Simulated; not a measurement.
**Charge state −1 of V_K in KF (Fm-3m)**

Wanted: the geometry of V_K at charge −1 in KF (Fm-3m), and the states that it brings. We take a cell of 54 host atoms with 1 K taken out.

Method: plane-wave PAW DFT, PBEsol; relaxation and single points of a defect supercell at fixed charge in a uniform background.

## Step 1: Starting point

The cell holds 53 atoms: 26 K and 27 F. Cell: a = 11.262 Å, b = 11.262 Å, c = 11.262 Å, α = 60.0°, β = 60.0°, γ = 60.0°. It derives from KF (space group Fm-3m). Nearest the centre at fractional (0.667, 0.667, 0.333): F28 at 2.65 Å, F32 at 2.65 Å, F44 at 2.65 Å, F34 at 2.65 Å, F46 at 2.65 Å, F50 at 2.65 Å, K13 at 3.75 Å, K9 at 3.75 Å. The cell carries charge −1.

The host's dielectric constants go in as inputs: 2.02 for the electrons alone, 6.21 with the ions, from a response run on this crystal (DFPT, PBEsol) at that run's own cell.

The cell's shortest repeat is 11.3 Å.

## Step 2: Relaxation, PBEsol

Random displacements of about 0.05 Å break the site symmetry at the start, so that the relaxation can reach a distorted minimum if there is one. Forces are taken at one point at (¼, ¼, ¼). The cell holds 1 electron more than the neutral one, with a uniform background that keeps it neutral on the whole.

qm1.relax/input.yaml reads:

```yaml
crystal:
  lattice:
    - [0.0, 7.9632402, 7.9632402]
    - [7.9632402, 0.0, 7.9632402]
    - [7.9632402, 7.9632402, 0.0]
  atoms:
    - { symbol: K, position: [0.0, 0.0, 0.0] }
    - { symbol: F, position: [0.16666667, 0.16666667, 0.16666667] }
    - { symbol: K, position: [0.0, 0.0, 0.33333333] }
    - { symbol: F, position: [0.16666667, 0.16666667, 0.5] }
    - { symbol: K, position: [0.0, 0.0, 0.66666667] }
    - { symbol: F, position: [0.16666667, 0.16666667, 0.83333333] }
    - { symbol: K, position: [0.0, 0.33333333, 0.0] }
    - { symbol: F, position: [0.16666667, 0.5, 0.16666667] }
    - { symbol: K, position: [0.0, 0.33333333, 0.33333333] }
    - { symbol: F, position: [0.16666667, 0.5, 0.5] }
    - { symbol: K, position: [0.0, 0.33333333, 0.66666667] }
    - { symbol: F, position: [0.16666667, 0.5, 0.83333333] }
    - { symbol: K, position: [0.0, 0.66666667, 0.0] }
    - { symbol: F, position: [0.16666667, 0.83333333, 0.16666667] }
    - { symbol: K, position: [0.0, 0.66666667, 0.33333333] }
    - { symbol: F, position: [0.16666667, 0.83333333, 0.5] }
    - { symbol: K, position: [0.0, 0.66666667, 0.66666667] }
    - { symbol: F, position: [0.16666667, 0.83333333, 0.83333333] }
    - { symbol: K, position: [0.33333333, 0.0, 0.0] }
    - { symbol: F, position: [0.5, 0.16666667, 0.16666667] }
    - { symbol: K, position: [0.33333333, 0.0, 0.33333333] }
    - { symbol: F, position: [0.5, 0.16666667, 0.5] }
    - { symbol: K, position: [0.33333333, 0.0, 0.66666667] }
    - { symbol: F, position: [0.5, 0.16666667, 0.83333333] }
    - { symbol: K, position: [0.33333333, 0.33333333, 0.0] }
    - { symbol: F, position: [0.5, 0.5, 0.16666667] }
    - { symbol: K, position: [0.33333333, 0.33333333, 0.33333333] }
    - { symbol: F, position: [0.5, 0.5, 0.5] }
    - { symbol: K, position: [0.33333333, 0.33333333, 0.66666667] }
    - { symbol: F, position: [0.5, 0.5, 0.83333333] }
    - { symbol: K, position: [0.33333333, 0.66666667, 0.0] }
    - { symbol: F, position: [0.5, 0.83333333, 0.16666667] }
    - { symbol: K, position: [0.33333333, 0.66666667, 0.33333333] }
    - { symbol: F, position: [0.5, 0.83333333, 0.5] }
    - { symbol: K, position: [0.33333333, 0.66666667, 0.66666667] }
    - { symbol: F, position: [0.5, 0.83333333, 0.83333333] }
    - { symbol: K, position: [0.66666667, 0.0, 0.0] }
    - { symbol: F, position: [0.83333333, 0.16666667, 0.16666667] }
    - { symbol: K, position: [0.66666667, 0.0, 0.33333333] }
    - { symbol: F, position: [0.83333333, 0.16666667, 0.5] }
    - { symbol: K, position: [0.66666667, 0.0, 0.66666667] }
    - { symbol: F, position: [0.83333333, 0.16666667, 0.83333333] }
    - { symbol: K, position: [0.66666667, 0.33333333, 0.0] }
    - { symbol: F, position: [0.83333333, 0.5, 0.16666667] }
    - { symbol: K, position: [0.66666667, 0.33333333, 0.33333333] }
    - { symbol: F, position: [0.83333333, 0.5, 0.5] }
    - { symbol: K, position: [0.66666667, 0.33333333, 0.66666667] }
    - { symbol: F, position: [0.83333333, 0.5, 0.83333333] }
    - { symbol: K, position: [0.66666667, 0.66666667, 0.0] }
    - { symbol: F, position: [0.83333333, 0.83333333, 0.16666667] }
    - { symbol: F, position: [0.83333333, 0.83333333, 0.5] }
    - { symbol: K, position: [0.66666667, 0.66666667, 0.66666667] }
    - { symbol: F, position: [0.83333333, 0.83333333, 0.83333333] }
  host:
    repeats: [3, 3, 3]
    atoms:
      - { symbol: K, position: [0.0, 0.0, 0.0] }
      - { symbol: F, position: [0.5, 0.5, 0.5] }
total_charge: -1
basis:
  ecutwfc: 420
  xc_grid: 2
hamiltonian:
  xc: pbesol
  pseudopotentials: { kind: paw, paw: { folder: soft_1 }, xc_functional: pbe }
kpoints:
  mp_grid: { grid: [1, 1, 1], shift: [0.25, 0.25, 0.25] }
scf:
  occupations: { method: fixed }
  max_iter: 100
output:
  forces: true
  charged_corrections:
    epsilon: 2.02
    static_epsilon: 6.21
    defect_position: [0.666667, 0.666667, 0.333333]
relax:
  f_tol: 0.02
  max_steps: 80
  random_displacement: { amplitude: 0.05, seed: 2463 }
checkpoint:
  write: "../qm1.relax.run"
  compress: false
  write_wavefunctions: true
  write_every: 100000
```

Run with:

```sh
dft run input.yaml --threads 4 --pin off --max-ram 7536MiB --backend cpu --events-out ev --progress --plain --runs-dir out
```

Numbers of over 12 decimals in the logs are rounded to 6 here.

The log of the run:

```text
[... repeated set-up lines and file paths are left out, and long positions are rounded to six places ...]
Engine: dft, aarch64-unknown-linux-gnu
Pseudopotentials: kind: paw
Pseudopotential: K, paw, valence charge 9, recommended cutoff 420 eV (normal), soft_1/K.paw
Pseudopotential: F, paw, valence charge 7, recommended cutoff 420 eV (normal), soft_1/F.paw
Functional definition: PBEsol
  exchange = pbesol_x
  correlation = pbesol_c
Crystal: 53 atoms, lattice volume = 1009.949 Å³
Basis set: ecut = 420 eV, 19795 PW (Γ), exchange–correlation on 160×160×160 points (8 copies of the dense FFT grid, shifted against one another)
Bands: 265, of which v1, the nominal top of the filled ones, is band 212 counted from 1 (211 counted from 0)
Symmetry: 1 space group operations
k-points: 1
Non-local potential: K, projectors of the file, l = 0: 3, l = 1: 2, l = 2: 2
Non-local potential: F, projectors of the file, l = 0: 2, l = 1: 2, l = 2: 1
PAW form: soft (Blöchl's): semilocal exchange-correlation on the pseudo side does not see the compensation charge
PAW frozen core: K, regenerated for the run's functional, and the local potential with it (the file was generated under x = pbe(κ = 0.804, μ = 0.219515), c = pbe(β = 0.066725))
PAW frozen core: F, regenerated for the run's functional, and the local potential with it (the file was generated under x = pbe(κ = 0.804, μ = 0.219515), c = pbe(β = 0.066725))
PAW one-centre angular grid: K, 110 points (default); XC on 64 Gauss nodes
PAW one-centre angular grid: F, 110 points (default); XC on 64 Gauss nodes
Initial density: superposition of atomic densities (chi_scale 0.1, normalization cell, long waves kept (reshape's long-wave potential 0.35 eV rms))
Initial wavefunctions: pseudopotential atomic-orbital guess
Functional: x = pbesol(κ = 0.804, μ = 0.123457), c = pbesol(β = 0.046)
SCF iter   1: F=—  HF=-61183.407680 eV  |F-HF|=—  |Δ(HF+E_count)|=         —  Δρ=2.15e-1  dr2=4.07e2  ethr=3.10e-3  ⟨swp⟩=16.0  Hψ=1667  notcnv=0  defer=50
preconditioner: auto → Resta (q_TF=auto, 2.361 Å⁻¹)  ε∞=3.2  [insulator: Δε(μ)=1.291 eV  Ē_g=15.062 eV  n_scr=228 (ndim 8)  ℏωp=22.5 eV  f_vac=0.013  ε∞_Penn≈3.2]
SCF iter   2: F=—  HF=-61108.136960 eV  |F-HF|=—  |Δ(HF+E_count)|=    7.53e1  Δρ=1.09e-1  dr2=6.47e1  ethr=3.10e-3  ⟨swp⟩=7.0  Hψ=879  notcnv=0  defer=50
SCF iter   3: F=—  HF=-61092.355724 eV  |F-HF|=—  |Δ(HF+E_count)|=    1.58e1  Δρ=2.51e-2  dr2=5.62e0  ethr=3.10e-3  ⟨swp⟩=2.0  Hψ=474  notcnv=0  defer=48
SCF iter   4: F=—  HF=-61091.924032 eV  |F-HF|=—  |Δ(HF+E_count)|=   4.32e-1  Δρ=8.72e-3  dr2=7.65e-1  ethr=1.32e-3  ⟨swp⟩=2.0  Hψ=431  notcnv=0  defer=51
SCF iter   5: F=—  HF=-61091.949058 eV  |F-HF|=—  |Δ(HF+E_count)|=   2.50e-2  Δρ=2.43e-3  dr2=4.39e-2  ethr=1.80e-4  ⟨swp⟩=2.0  Hψ=450  notcnv=0  defer=51
SCF iter   6: F=—  HF=-61091.966557 eV  |F-HF|=—  |Δ(HF+E_count)|=   1.75e-2  Δρ=1.93e-3  dr2=2.43e-2  ethr=1.03e-5  ⟨swp⟩=4.0  Hψ=403  notcnv=0  defer=51
SCF iter   7: F=—  HF=-61091.964257 eV  |F-HF|=—  |Δ(HF+E_count)|=   2.30e-3  Δρ=3.51e-4  dr2=1.79e-3  ethr=5.73e-6  ⟨swp⟩=2.0  Hψ=465  notcnv=0  defer=51
SCF iter   8: F=—  HF=-61091.967710 eV  |F-HF|=—  |Δ(HF+E_count)|=   3.45e-3  Δρ=7.15e-5  dr2=9.87e-5  ethr=4.21e-7  ⟨swp⟩=2.0  Hψ=384  notcnv=0  defer=51
SCF iter   9: F=—  HF=-61091.967877 eV  |F-HF|=—  |Δ(HF+E_count)|=   1.67e-4  Δρ=4.25e-5  dr2=1.51e-5  ethr=2.33e-8  ⟨swp⟩=3.0  Hψ=386  notcnv=0  defer=51
SCF iter  10: F=-61091.967891 eV  HF=-61091.967894 eV  |F-HF|=2.59e-6  |Δ(HF+E_count)|=   1.68e-5  Δρ=3.26e-5  dr2=7.00e-6  ethr=2.36e-9  ⟨swp⟩=4.0  Hψ=747  notcnv=0
SCF 1 converged in 10 iterations: F = -61091.967891 eV  dr2 = 7.00e-6
  greatest PAW one-centre occupation: 0.987 electrons in one spin orbital (limit 2), on the K atom at site 28 (counted from 0), in its partial waves of l = 0
relax step   1: F+E_penalty+E_count = -61091.96789128 eV  Δ(F+E_penalty+E_count) = +0.000e0 eV  max|allowed force component| = 7.271e-1 eV/Å  Δτ_max = 0.0000 Å  (10 SCF iters, dr2 threshold 1.00e-5 eV, accepted)
[... the SCF cycles and remarks between the steps are left out from here to the last step ...]
relax step   2: F+E_penalty+E_count = -61092.68447870 eV  Δ(F+E_penalty+E_count) = -7.166e-1 eV  max|allowed force component| = 2.008e-1 eV/Å  Δτ_max = 0.1949 Å  (7 SCF iters, dr2 threshold 3.30e-5 eV, accepted)
relax step   3: F+E_penalty+E_count = -61092.74820429 eV  Δ(F+E_penalty+E_count) = -6.373e-2 eV  max|allowed force component| = 6.067e-3 eV/Å  Δτ_max = 0.0461 Å  (6 SCF iters, dr2 threshold 2.52e-6 eV, accepted)
iter 1 solved again at ethr=5.09e-10 eV; its pass at ethr=3.10e-3 eV (dr2=2.16e-6 eV) is discarded
SCF iter   1: F=—  HF=-61092.748228 eV  |F-HF|=—  |Δ(HF+E_count)|=         —  Δρ=1.28e-5  dr2=2.16e-6  ethr=5.09e-10  ⟨swp⟩=1.0  Hψ=645  notcnv=0  defer=50
SCF iter   2: F=—  HF=-61092.748204 eV  |F-HF|=—  |Δ(HF+E_count)|=   2.40e-5  Δρ=7.36e-6  dr2=9.24e-7  ethr=5.09e-10  ⟨swp⟩=3.0  Hψ=379  notcnv=0  defer=50
SCF iter   3: F=—  HF=-61092.748205 eV  |F-HF|=—  |Δ(HF+E_count)|=   1.02e-6  Δρ=7.19e-6  dr2=3.54e-7  ethr=2.18e-10  ⟨swp⟩=2.0  Hψ=403  notcnv=0  defer=50
SCF iter   4: F=-61092.748205 eV  HF=-61092.748205 eV  |F-HF|=8.05e-9  |Δ(HF+E_count)|=   2.38e-8  Δρ=9.47e-7  dr2=4.17e-9  ethr=2.36e-11  ⟨swp⟩=2.0  Hψ=863  notcnv=0
SCF 4 converged in 4 iterations: F = -61092.748205 eV  dr2 = 4.17e-9
relax step   4: F+E_penalty+E_count = -61092.74820485 eV  Δ(F+E_penalty+E_count) = -5.639e-7 eV  max|allowed force component| = 6.032e-3 eV/Å  Δτ_max = 0.0000 Å  (4 SCF iters, accepted)
NSCF: frozen V_eff on 1 k-points
the band table was solved once a step of the walk had ended and its energy, with any forces and stress, was formed, with the checks that follow a solve (1145 applications of the Hamiltonian). They found nothing against the state; [...]
SCF converged after 4 iterations
Free energy (F): -61092.748205 eV
Harris-Foulkes:  -61092.748205 eV  (|F-HF|=8.05e-9)
Internal energy: -61092.748205 eV  (E = F + TS)
E sigma→0 (E₀):  -61092.748205 eV
Fermi energy:    1.386227 eV
--- Per-component energies (eV) ---
  E_band       = -3349.589202
  E_kinetic    = 11989.523460
  E_local      = -30331.931278  (includes V_loc(G=0)·N_el)
  E_nonlocal   = 2711.842380
  E_hartree    = 10985.701708
  E_xc         = -5563.402494
  E_vxc        = -6961.212054  (∫ρ·V_xc dr)
  E_paw        = -25155.141748  (= ΣΔE_a)
  E_vpaw       = -2729.234921  (= ΣTr[D̂ρ^β])
  E_aug_tail   = 0.018709  (compensation charges beyond the density's cutoff)
  E_ewald      = -25733.309910
  E_core_change = 3.950969  (= ΣΔE_core)
  E_smearing   = -0.000000  (= −TS)
  E_closure    = 0.000000  (closes the sum)
  E_deformation_potential = -12.660385  (in the stress; not in F)
  Σ components = -61092.748205   (vs F -61092.748205, Δ=0.00e0)
--- Forces (eV/Å), atoms counted from 1 ---
  atom   1  K     -0.00009830     0.00250817     0.00090654
  atom   2  F      0.00260963     0.00000108    -0.00105230
  [... 25 atoms left out ...]
  atom  28  F      0.00087959    -0.00033126    -0.00603211
  [... 3 atoms left out ...]
  atom  32  F     -0.00084420    -0.00408738    -0.00154857
  atom  33  K      0.00136579    -0.00113430    -0.00001137
  atom  34  F      0.00363187    -0.00128119    -0.00095220
  atom  35  K      0.00208429    -0.00059083    -0.00350930
  [... 8 atoms left out ...]
  atom  44  F     -0.00325957    -0.00177816     0.00021571
  atom  45  K     -0.00085802     0.00094018     0.00068981
  atom  46  F     -0.00174536     0.00187843     0.00176272
  atom  47  K     -0.00164313     0.00110662     0.00040064
  [... 2 atoms left out ...]
  atom  50  F     -0.00010869    -0.00307096     0.00540018
  [... 3 atoms left out ...]
  max |Σ_I F_I| component: 2.14e-5 eV/Å
--- Charged-cell corrections in eV (Makov–Payne, q = -1.000 e, ε = 6.210) ---
  F (periodic)     = -61092.748205  (uncorrected; the corrections below are reported, never added to it)
  E_corr1          = +0.333762  (monopole, q²α_M/2εL)
  F Makov-Payne    = -61092.414443  (F + E_corr1; no measured alignment; for a localised charge, not one spread in a band: unchecked)
  no potential alignment in this run, which stands beside a crystal: run the host's input off dft write-host-input, and read the two finished runs by dft place-levels (neither reads a slab, a wire or a sheet, whose cell leaves a vacuum)
--- Band table (eV) ---
  k-point 0: bands = ["-24.7330", "-24.7102", "-24.6837", "-24.6825", [... 257 left out ...] "11.5695", "11.7917", "11.7962", "11.7966"]
--- Relaxed structure (4 steps of the walk, 4 accepted, 0 SCFs on fresh bases) ---
  F+E_penalty+E_count = -61092.74820485 eV   max|allowed force component| = 6.032e-3 eV/Å
  atoms:
    - { symbol: K, position: [0.002522, 0.002182, -0.001845] }
    - { symbol: F, position: [0.167274, 0.166477, 0.167651] }
    [... 25 atoms left out ...]
    - { symbol: F, position: [0.488178, 0.487678, 0.512640] }
    [... 3 atoms left out ...]
    - { symbol: F, position: [0.488109, 0.845573, 0.154765] }
    - { symbol: K, position: [0.340738, 0.666583, 0.333791] }
    - { symbol: F, position: [0.488307, 0.845644, 0.512672] }
    - { symbol: K, position: [0.341095, 0.666688, 0.659743] }
    [... 8 atoms left out ...]
    - { symbol: F, position: [0.846246, 0.487357, 0.154744] }
    - { symbol: K, position: [0.666922, 0.340443, 0.333782] }
    - { symbol: F, position: [0.845975, 0.487458, 0.513121] }
    - { symbol: K, position: [0.666890, 0.340437, 0.660183] }
    [... 2 atoms left out ...]
    - { symbol: F, position: [0.846071, 0.845538, 0.154805] }
    [... 3 atoms left out ...]
```

The job ended after 40 s (4 threads of Arm Neoverse V2, shared host; peak memory 1.7 GiB).

Step by step:

| step | energy less that of the first step (eV) | largest force component (eV/Å) |
| --- | --- | --- |
| 1 | 0.0000 | 0.7271 |
| 2 | -0.7166 | 0.2008 |
| 3 | -0.7803 | 0.0061 |
| 4 | -0.7803 | 0.0060 |

The atoms that moved most (Å, from the sites as typed, ahead of the random displacement, the mean shift of all atoms taken out):

| atom | dx | dy | dz | length |
| --- | --- | --- | --- | --- |
| F44 | -0.199 | 0.001 | 0.000 | 0.199 |
| F46 | 0.001 | 0.199 | -0.002 | 0.199 |
| F50 | 0.000 | 0.000 | 0.196 | 0.196 |
| F32 | -0.001 | -0.196 | 0.000 | 0.196 |
| F34 | 0.196 | 0.001 | 0.002 | 0.196 |
| F28 | -0.001 | 0.000 | -0.195 | 0.195 |
| K15 | 0.001 | -0.060 | -0.059 | 0.083 |
| K35 | -0.058 | 0.000 | 0.059 | 0.083 |

The largest force component ends at 0.0060 eV/Å, within the tolerance of 0.02 eV/Å. The energy fell by 0.78 eV, counted from the randomly displaced start.

Neighbours of the ideal centre at the end:

| atom | distance (Å) |
| --- | --- |
| F32 | 2.844 |
| F28 | 2.847 |
| F44 | 2.850 |
| F50 | 2.853 |
| F34 | 2.853 |
| F46 | 2.860 |
| K49 | 3.666 |
| K33 | 3.668 |
| K21 | 3.670 |
| K45 | 3.670 |
| K37 | 3.670 |
| K35 | 3.671 |
| K13 | 3.674 |
| K9 | 3.675 |
| K15 | 3.677 |
| K47 | 3.677 |

[end of part 1 of 2]

[Logs are printed without paths, hosts, clocks, repeated set-up lines and the standing remarks that a program may print on its own settings, such as how far it seeks lower states.]

[Hosts, paths, dates, database ids (printed as entryN), source tags and the programs' standing remarks are cut or masked in the printed files.]

[A defect's name tells the site on which it was built; relaxed atoms can leave that site.]

[For some hosts the program warned that the k-mesh of the response run may be too coarse for force constants and the static dielectric constant; such warnings are not shown here.]
